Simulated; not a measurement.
# SnSe2 (P-3m1): cost and accuracy of phonon frequencies, part 2 of 2

Aim: how much do the phonons of SnSe2 (P-3m1) hang on the functional and the potentials, and what does each cost?

DFT PBEsol, scalar-relativistic, plane waves, PAW; PAW set soft_1 (the session's first sound run).

So far, highest optical mode at the zone centre (no LO-TO term) (cm⁻¹): step 5 (phonons at this level, cutoff 420 eV, k-mesh 9×9×6, PBEsol, PAW; PAW set soft_1) 244; step 7 (LDA, PAW; PAW set soft_1, cell volume -5.1 %) 242; step 9 (PBE, PAW; PAW set soft_1, cell volume +17.1 %) 242.

In doubt: the program warns that the response may not be converged on this k-mesh (step 5), which bears on the force constants and all frequencies.

## (11) Phonons at this level, cutoff 420 eV, k-mesh 9×9×6 (run 4)

Input file input.yaml:

```yaml
crystal:
  lattice:
    - [3.8398911939, 0.0, 0.0]
    - [-1.919945597, 3.3254433217, 0.0]
    - [0.0, 0.0, 6.008927999]
  atoms:
    - { symbol: Sn, position: [0.0, 0.0, 0.0] }
    - { symbol: Se, position: [0.3333333333, 0.6666666667, 0.2651599851] }
    - { symbol: Se, position: [0.6666666667, 0.3333333333, 0.7348400149] }
kpoints:
  mp_grid: { grid: [9, 9, 6] }
hamiltonian:
  xc: pbe
  dispersion: d3bj
  pseudopotentials: { kind: paw, paw: { folder: soft_1 } }
scf:
  occupations: { method: fixed }
output:
  eigenvalues: true
phonons:
  method: dfpt
```

Launch:

```
dft run input.yaml --threads 8 --pin off --max-ram 16384MiB --backend cpu --events-out ev --progress --plain --runs-dir out
```

It took 17 s on 8 threads of Arm Neoverse V2, shared host; peak memory 1.2 GiB.

Without the LO-TO term. Patterns of degenerate modes are one choice out of their space. Modes at Γ, with each element's share of the kinetic energy:

```csv
mode,frequency (cm⁻¹),symmetry,Sn %,Se %
1,0.0,acoustic,43,57
2,0.0,acoustic,43,57
3,0.0,acoustic,43,57
4,123.2,Eg,0,100
5,123.2,Eg,0,100
6,142.1,Eu,57,43
7,142.1,Eu,57,43
8,181.1,A1g,0,100
9,240.0,A2u,57,43
```

The highest optical mode at the zone centre (no LO-TO term) is 240.0 cm⁻¹, -3.9 cm⁻¹ against the base run, at a volume -1.2 % from the base. Acoustic zeros apart, the lowest mode solved is real, 123 cm⁻¹.

## (12) Relaxation at the next level, cutoff 500 eV, k-mesh 9×9×6

The meta-GGA r2SCAN uses the kinetic energy density and often gives cells nearer experiment than a GGA. The cell is relaxed at this level first, starting from the base cell; the level goes from PBEsol, PAW; PAW set soft_1 to r2SCAN, PAW; PAW set soft_1, with a cutoff of 500 eV.

This step: DFT r2SCAN, scalar-relativistic, plane waves, PAW; PAW set soft_1.

Input file input.yaml:

```yaml
crystal:
  lattice:
    - [3.8180466256, 0.0, 0.0]
    - [-1.9090233128, 3.3065253706, 0.0]
    - [0.0, 0.0, 6.1543938028]
  atoms:
    - { symbol: Sn, position: [0.0, 0.0, 0.0] }
    - { symbol: Se, position: [0.3333333333, 0.6666666667, 0.2577420244] }
    - { symbol: Se, position: [0.6666666667, 0.3333333333, 0.7422579756] }
kpoints:
  mp_grid: { grid: [9, 9, 6] }
hamiltonian:
  xc: r2scan
  pseudopotentials: { kind: paw, paw: { folder: soft_1 } }
scf:
  occupations: { method: fixed }
output:
  forces: true
  stress: true
  eigenvalues: true
relax:
  adjacent_minimum: "off"
  f_tol: 0.001
  max_steps: 60
  cell: { stress_tol: 0.01 }
```

Run time: 19 s. Hardware: 8 threads; peak memory 0.73 GiB; 2.3 min of CPU time.

Relaxation path:

```csv
step,energy less that of the first step (eV),largest force component (eV/Å),pressure (GPa),volume (Å³)
1,0.0000,0.1447,1.00,77.70
2,0.0768,0.7581,0.67,86.08
3,-0.0187,0.0331,0.23,80.88
4,-0.0224,0.0168,0.06,81.93
5,-0.0242,0.0021,0.03,82.99
6,-0.0242,0.0146,-0.08,83.37
7,-0.0243,0.0004,0.00,83.36
8*,-0.0246,0.0002,0.00,83.36
```

Relaxation steps marked * repeat the geometry before them on a plane-wave basis chosen anew for their cell, so energy and pressure can jump there. Relaxation step 2 was tried and not accepted.

The run keeps the 12 symmetry operations that it works with, so distortions that break them were not tested.

```csv
"conventional cell, symmetrised",before,after,change
a (Å),3.818,3.841,+0.6 %
b (Å),3.818,3.841,+0.6 %
c (Å),6.154,6.525,+6.0 %
volume (Å³/atom),25.90,27.79,+7.3 %
```

The atoms that moved most (Å, as changes of fractional coordinates times the final cell):

```csv
atom,dx,dy,dz,length
Se2,0.000,0.000,-0.108,0.108
Se3,0.000,0.000,0.108,0.108
```

The relaxed structure:

```cif
data_structure
_symmetry_space_group_name_H-M 'P 1'
_symmetry_Int_Tables_number 1
_cell_length_a 3.8407
_cell_length_b 3.8407
_cell_length_c 6.5252
_cell_angle_alpha 90.000
_cell_angle_beta 90.000
_cell_angle_gamma 120.000
_cell_volume 83.36
loop_
_atom_site_label
_atom_site_type_symbol
_atom_site_fract_x
_atom_site_fract_y
_atom_site_fract_z
_atom_site_occupancy
Sn1 Sn 0.00000 0.00000 0.00000 1
Se2 Se 0.33333 0.66667 0.24114 1
Se3 Se 0.66667 0.33333 0.75886 1
```

The volume is 27.79 Å³/atom, +7.3 % against the base level.

The cell grew by 7.3 % in volume. From the first step to the last the energy fell by 0.025 eV, across changes of basis, and the largest move was 0.11 Å (Se2 and 1 other atom alike).

## (13) Phonons at this level, cutoff 500 eV, k-mesh 9×9×6

input.yaml, the sections that differ from step 12:

```yaml
crystal:
  lattice:
    - [3.8406769159, 0.0, 0.0]
    - [-1.920338458, 3.3261237769, 0.0]
    - [0.0, 0.0, 6.5251729675]
  atoms:
    - { symbol: Sn, position: [0.0, 0.0, 0.0] }
    - { symbol: Se, position: [0.3333333333, 0.6666666667, 0.2411439969] }
    - { symbol: Se, position: [0.6666666667, 0.3333333333, 0.7588560031] }
output:
  eigenvalues: true
phonons:
  method: dfpt
# kpoints, hamiltonian, scf: as in step 12
# relax: removed
```

It took 74 s on 8 threads; peak memory 2.5 GiB.

The highest optical mode at the zone centre (no LO-TO term) is 250.1 cm⁻¹, +6.2 cm⁻¹ against the base run, at a volume +7.3 % from the base. Acoustic zeros apart, the lowest mode solved is real, 116 cm⁻¹.

## (14) Relaxation at the next level, cutoff 420 eV, k-mesh 6×6×4

A screened hybrid mixes in a quarter of short-range exact exchange, which tends to open gaps and stiffen bonds; exact exchange is dear, so it runs on a coarser k mesh. The cell is relaxed at this level first, starting from the base cell; the level goes from PBEsol, PAW; PAW set soft_1 to HSE06, PAW; PAW set soft_1, with a 6×6×4 k mesh.

This step: DFT HSE06, scalar-relativistic, plane waves, PAW; PAW set soft_1.

Input file input.yaml:

```yaml
crystal:
  lattice:
    - [3.8180466256, 0.0, 0.0]
    - [-1.9090233128, 3.3065253706, 0.0]
    - [0.0, 0.0, 6.1543938028]
  atoms:
    - { symbol: Sn, position: [0.0, 0.0, 0.0] }
    - { symbol: Se, position: [0.3333333333, 0.6666666667, 0.2577420244] }
    - { symbol: Se, position: [0.6666666667, 0.3333333333, 0.7422579756] }
kpoints:
  mp_grid: { grid: [6, 6, 4] }
hamiltonian:
  xc: hse06
  pseudopotentials: { kind: paw, paw: { folder: soft_1 } }
scf:
  occupations: { method: fixed }
output:
  forces: true
  stress: true
  eigenvalues: true
  write_density: true
  write_potential: true
  elf: true
  volumetric_format: npy
relax:
  adjacent_minimum: "off"
  f_tol: 0.001
  max_steps: 60
  cell: { stress_tol: 0.01 }
```

Elapsed: 3.1 min, on 8 threads; peak memory 2.6 GiB; 22 min of CPU time.

The volume is 29.35 Å³/atom, +13.3 % against the base level.

## (15) Phonons at this level, cutoff 420 eV, k-mesh 6×6×4

Phonons at this level's own cell. They come from finite displacements.

input.yaml, the sections that differ from step 14:

```yaml
crystal:
  lattice:
    - [3.827220786, 0.0, 0.0]
    - [-1.913610393, 3.3144704266, 0.0]
    - [0.0, 0.0, 6.9406139683]
  atoms:
    - { symbol: Sn, position: [0.0, 0.0, 0.0] }
    - { symbol: Se, position: [0.3333333333, 0.6666666667, 0.2248860622] }
    - { symbol: Se, position: [0.6666666667, 0.3333333333, 0.7751139378] }
output:
  eigenvalues: true
phonons:
  method: fd
  supercell: [1, 1, 1]
# kpoints, hamiltonian, scf: as in step 14
# relax: removed
```

Elapsed: 70 s, on 8 threads; peak memory 3.1 GiB; 8.2 min of CPU time.

The highest optical mode at the zone centre (no LO-TO term) is 258.7 cm⁻¹, +14.7 cm⁻¹ against the base run, at a volume +13.3 % from the base. Acoustic zeros apart, the lowest mode solved is real, 111 cm⁻¹.

## (16) Comparing the runs

Times are for 8 threads of Arm Neoverse V2, shared host. Results by setting:

```csv
no.,level,highest optical mode at the zone centre (no LO-TO term) (cm⁻¹),volume per atom (Å³),lowest optical zone-centre mode (cm⁻¹),time,memory (GiB)
1,"PBEsol, PAW; PAW set soft_1",243.9,25.90,118.5,13 min,4.8
2,"LDA, PAW; PAW set soft_1",241.9,24.57,126.8,16 s,1.2
3,"PBE, PAW; PAW set soft_1",241.7,30.32,105.8,19 s,1.4
4,"PBE+D3(BJ), PAW; PAW set soft_1",240.0,25.58,123.2,17 s,1.2
5,"r2SCAN, PAW; PAW set soft_1",250.1,27.79,116.3,74 s,2.5
6,"HSE06, PAW; PAW set soft_1",258.7,29.35,111.2,70 s,3.1
```

## (17) The ladder

All rungs together, with their cost.

Cost is the CPU time of the rung's last relaxation and its phonon run, which differ in method or in what they compute, so the costs are not like for like. Ladder, by row:

```csv
level,volume (Å³/atom),gap on mesh (eV),highest optical mode at Γ (cm⁻¹),"lowest solved mode, acoustic zeros apart (cm⁻¹)",highest frequency (cm⁻¹),zero-point energy (eV/cell),mean ε∞,core-minutes
"PBEsol, PAW; PAW set soft_1",25.9,0.492,243.9,118.5,–,–,12.22,99.1
"LDA, PAW; PAW set soft_1",24.57,0.207,241.9,126.8,–,–,–,2.8
"PBE, PAW; PAW set soft_1",30.32,0.749,241.7,105.8,–,–,–,4.2
"PBE+D3(BJ), PAW; PAW set soft_1",25.58,0.382,240,123.2,–,–,–,2.9
"r2SCAN, PAW; PAW set soft_1",27.79,1.031,250.1,116.3,–,–,–,11.7
"HSE06, PAW; PAW set soft_1",29.35,1.456,258.7,111.2,–,–,–,29.9
```

## (18) Summary of results

```yaml
highest_optical_mode_at_the_zone_centre_no_lo_to_term_pbesol_paw_paw_set_soft_1: 244 cm⁻¹
highest_optical_mode_at_the_zone_centre_no_lo_to_term_lda_paw_paw_set_soft_1: 242 cm⁻¹
highest_optical_mode_at_the_zone_centre_no_lo_to_term_pbe_paw_paw_set_soft_1: 242 cm⁻¹
highest_optical_mode_at_the_zone_centre_no_lo_to_term_pbe_d3_bj_paw_paw_set_soft_1: 240 cm⁻¹
highest_optical_mode_at_the_zone_centre_no_lo_to_term_r2scan_paw_paw_set_soft_1: 250 cm⁻¹
highest_optical_mode_at_the_zone_centre_no_lo_to_term_hse06_paw_paw_set_soft_1: 259 cm⁻¹
```

In words: Across the rungs the highest optical mode at the zone centre (no LO-TO term) spans 240 cm⁻¹ (PBE+D3(BJ), PAW; PAW set soft_1) to 259 cm⁻¹ (HSE06, PAW; PAW set soft_1), a spread of 7.6 % of the base value, while the cell spans 24.57 (LDA, PAW; PAW set soft_1) to 30.32 Å³/atom (PBE, PAW; PAW set soft_1). The phonon runs cost from 1.9 min (LDA, PAW; PAW set soft_1) to 1.6 h (PBEsol, PAW; PAW set soft_1) of CPU time. The rungs differ in method, mesh or in what they compute (field response, Raman tensors), so these times are not like for like. The lowest optical mode at Γ spans 106 cm⁻¹ (PBE, PAW; PAW set soft_1) to 127 cm⁻¹ (LDA, PAW; PAW set soft_1). Each level has its own relaxed cell, and hybrids run on coarser k meshes. With the field response the log warns that the k mesh is coarse for the force constants too, so the frequencies may not be converged. In at least one run the field response is not settled by the k meshes in reach, so its dielectric tensor, Born charges and longitudinal modes are rough. The program warns that the Raman tensors are not converged in the k mesh, so the intensities are rough. Spin-orbit coupling is left out, which can matter for the heavy elements here. The PAW files were made for PBE and serve the other functionals too. In the phonons the program treats the change of the C6 weights of the dispersion term with coordination only in part. These are harmonic frequencies at zero temperature: anharmonic shifts, linewidths and thermal expansion are left out.

Calculation against experiment:

| quantity | measured | LDA, PAW; PAW set soft_1 | PBE, PAW; PAW set soft_1 | PBE+D3(BJ), PAW; PAW set soft_1 | r2SCAN, PAW; PAW set soft_1 | HSE06, PAW; PAW set soft_1 |
| --- | --- | --- | --- | --- | --- | --- |
| Raman mode, Eg, approximate position in … (cm⁻¹) | 120 | 127 (+5.7 %) | 106 (-11.9 %) | 123 (+2.7 %) | 116 (-3.1 %) | 111 (-7.3 %) |
| Raman mode, A1g, approximate position … (cm⁻¹) | 190 | 181 (-4.7 %) | 176 (-7.4 %) | 181 (-4.7 %) | 187 (-1.7 %) | 190 (-0.2 %) |

Measured values from arxiv:1807.04993 (2018).

Verdict: For the Raman mode, of the levels listed nearest comes PBE+D3(BJ), PAW; PAW set soft_1 (+2.7 %) and farthest PBE, PAW; PAW set soft_1 (-11.9 %). For the Raman mode, of the levels listed nearest comes HSE06, PAW; PAW set soft_1 (-0.2 %) and farthest PBE, PAW; PAW set soft_1 (-7.4 %). For Raman mode the calculation has a static lattice, without zero-point motion or thermal expansion (measured at up to 300 K). Limits of convergence are named above.

[Logs are printed without paths, hosts, clocks, repeated set-up lines and the standing remarks that a program may print on its own settings, such as how far it seeks lower states.]

[Hosts, paths, dates, database ids (printed as entryN), source tags and the programs' standing remarks are cut or masked in the printed files.]
